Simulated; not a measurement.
# Magnetic starts on YbAs

Aim: find out whether YbAs keeps magnetic moments.

Method: PBE with U = 5.4 eV on Yb f, ortho-atomic projectors; plane waves, U on orthogonalised atomic orbitals unless named otherwise, collinear spin, no spin–orbit coupling.

Report form: the programs' logs are mostly left out.

**1. The starting structure**

Symmetry: Fm-3m, No. 225, cubic system. The conventional cell has a = 5.698 Å, b = 5.698 Å, c = 5.698 Å, α = 90.00°, β = 90.00°, γ = 90.00°. Yb has 6 As at 2.85 Å nearest. As has 6 Yb at 2.85 Å nearest. Farther neighbours are not listed.

Open 4f shells have many stationary orbital fillings and no spin–orbit coupling acts here, so energy differences of a few meV can stem from the filling and not from the order.

**2. Probe run**

One run in the crystal's own cell, under PBE with U = 5.4 eV on Yb f, ortho-atomic projectors, shows which elements keep a moment. Transition or f elements with 0.3 μB or more enter the spin model; moments induced on other atoms do not.

The input, input.yaml:

```yaml
crystal:
  lattice:
    - [0.0, 2.849, 2.849]
    - [2.849, 0.0, 2.849]
    - [2.849, 2.849, 0.0]
  atoms:
    - { symbol: Yb, position: [0.0, 0.0, 0.0], spin: 1.0 }
    - { symbol: As, position: [0.5, 0.5, 0.5] }
magnetization:
  spin_polarized: true
kpoints:
  mp_grid: { grid: [12, 12, 12] }
hamiltonian:
  xc: pbe
  hubbard:
    sites: [{ species: Yb, l: f, u_eff: 5.4 }]
    projectors: ortho-atomic
scf:
  occupations: { method: fermi_dirac, width: 0.1 }
output:
  eigenvalues: true
```

The run is started by

```bash
$ dft run input.yaml --threads 4 --pin off --max-ram 8192MiB --backend cpu --events-out ev --progress --plain --runs-dir out
```

Elapsed: 48 s, on 4 threads of Arm Neoverse V2, shared host; peak memory 0.55 GiB; 2.8 min of CPU time.

No atom keeps a moment above 0.05 μB.

The run ends non-magnetic; no element reaches 0.3 μB.

**3. Parallel start**

The parallel start is run again with a narrower occupation width, which is kinder to small moments.

Changes to input.yaml since step 2:

```diff
@@ -18,3 +18,3 @@
 scf:
-  occupations: { method: fermi_dirac, width: 0.1 }
+  occupations: { method: fermi_dirac, width: 0.08 }
 output:
```

Wall time 46 s (4 threads); peak memory 0.55 GiB.

No atom keeps a moment above 0.05 μB.

The run ends non-magnetic.

**4. Compensated q=(0,0,1/2) +− start**

Some crystals lose a parallel moment but keep an opposed one, so this pattern is tried.

input.yaml, the sections that differ from step 3:

```yaml
crystal:
  lattice:
    - [0.0, 2.849, 2.849]
    - [2.849, 0.0, 2.849]
    - [5.698, 5.698, 0.0]
  atoms:
    - { symbol: Yb, position: [0.0, 0.0, 0.0], spin: 1.0 }
    - { symbol: Yb, position: [0.0, 0.0, 0.5], spin: -1.0 }
    - { symbol: As, position: [0.5, 0.5, 0.25] }
    - { symbol: As, position: [0.5, 0.5, 0.75] }
kpoints:
  mp_grid: { grid: [12, 12, 6] }
output:
  eigenvalues: true
  write_density: true
  write_potential: true
  elf: true
  volumetric_format: npy
# magnetization, hamiltonian, scf: as in step 3
```

It took 4.4 min on 4 threads; peak memory 1.1 GiB.

No atom keeps a moment above 0.05 μB.

The run ends non-magnetic.

**5. Compensated q=(0,1/2,1/2) +− start**

This run holds the same structure in another cell (b 4.029 → 8.058 Å, c 8.058 → 6.979 Å, α 60.0 → 30.0°, β 60.0 → 54.7°).

input.yaml, the sections that differ from step 4:

```yaml
crystal:
  lattice:
    - [0.0, 2.849, 2.849]
    - [5.698, 0.0, 5.698]
    - [5.698, 2.849, 2.849]
  atoms:
    - { symbol: Yb, position: [0.0, 0.0, 0.0], spin: 1.0 }
    - { symbol: Yb, position: [0.0, 0.5, 0.0], spin: -1.0 }
    - { symbol: As, position: [0.5, 0.0, 0.5] }
    - { symbol: As, position: [0.5, 0.5, 0.5] }
kpoints:
  mp_grid: { grid: [12, 12, 12] }
output:
  eigenvalues: true
# magnetization, hamiltonian, scf: as in step 4
```

It took 6 min on 4 threads; peak memory 1.6 GiB.

The run was stopped unfinished when the time set aside for it ran out, so what it printed is not taken as a result.

**6. Summary of results**

```
start “parallel +”                 : non-magnetic
start “compensated q=(0,0,1/2) +−” : non-magnetic
```

YbAs keeps no moment at this level from any start that finished. Open 4f shells have many stationary orbital fillings and no spin–orbit coupling acts here, so energy differences of a few meV can stem from the filling and not from the order.

[Logs and program files are shortened in this print: banners, set-up blocks, solver, clock and traceback lines can be left out without a mark of their own.]

[Logs are printed without paths, hosts, clocks, repeated set-up lines and the standing remarks that a program may print on its own settings, such as how far it seeks lower states.]

[Hosts, paths, dates, database ids (printed as entryN), source tags and the programs' standing remarks are cut or masked in the printed files.]

[Where a cell is said to come from a database of computed structures, the database is the Materials Project.]
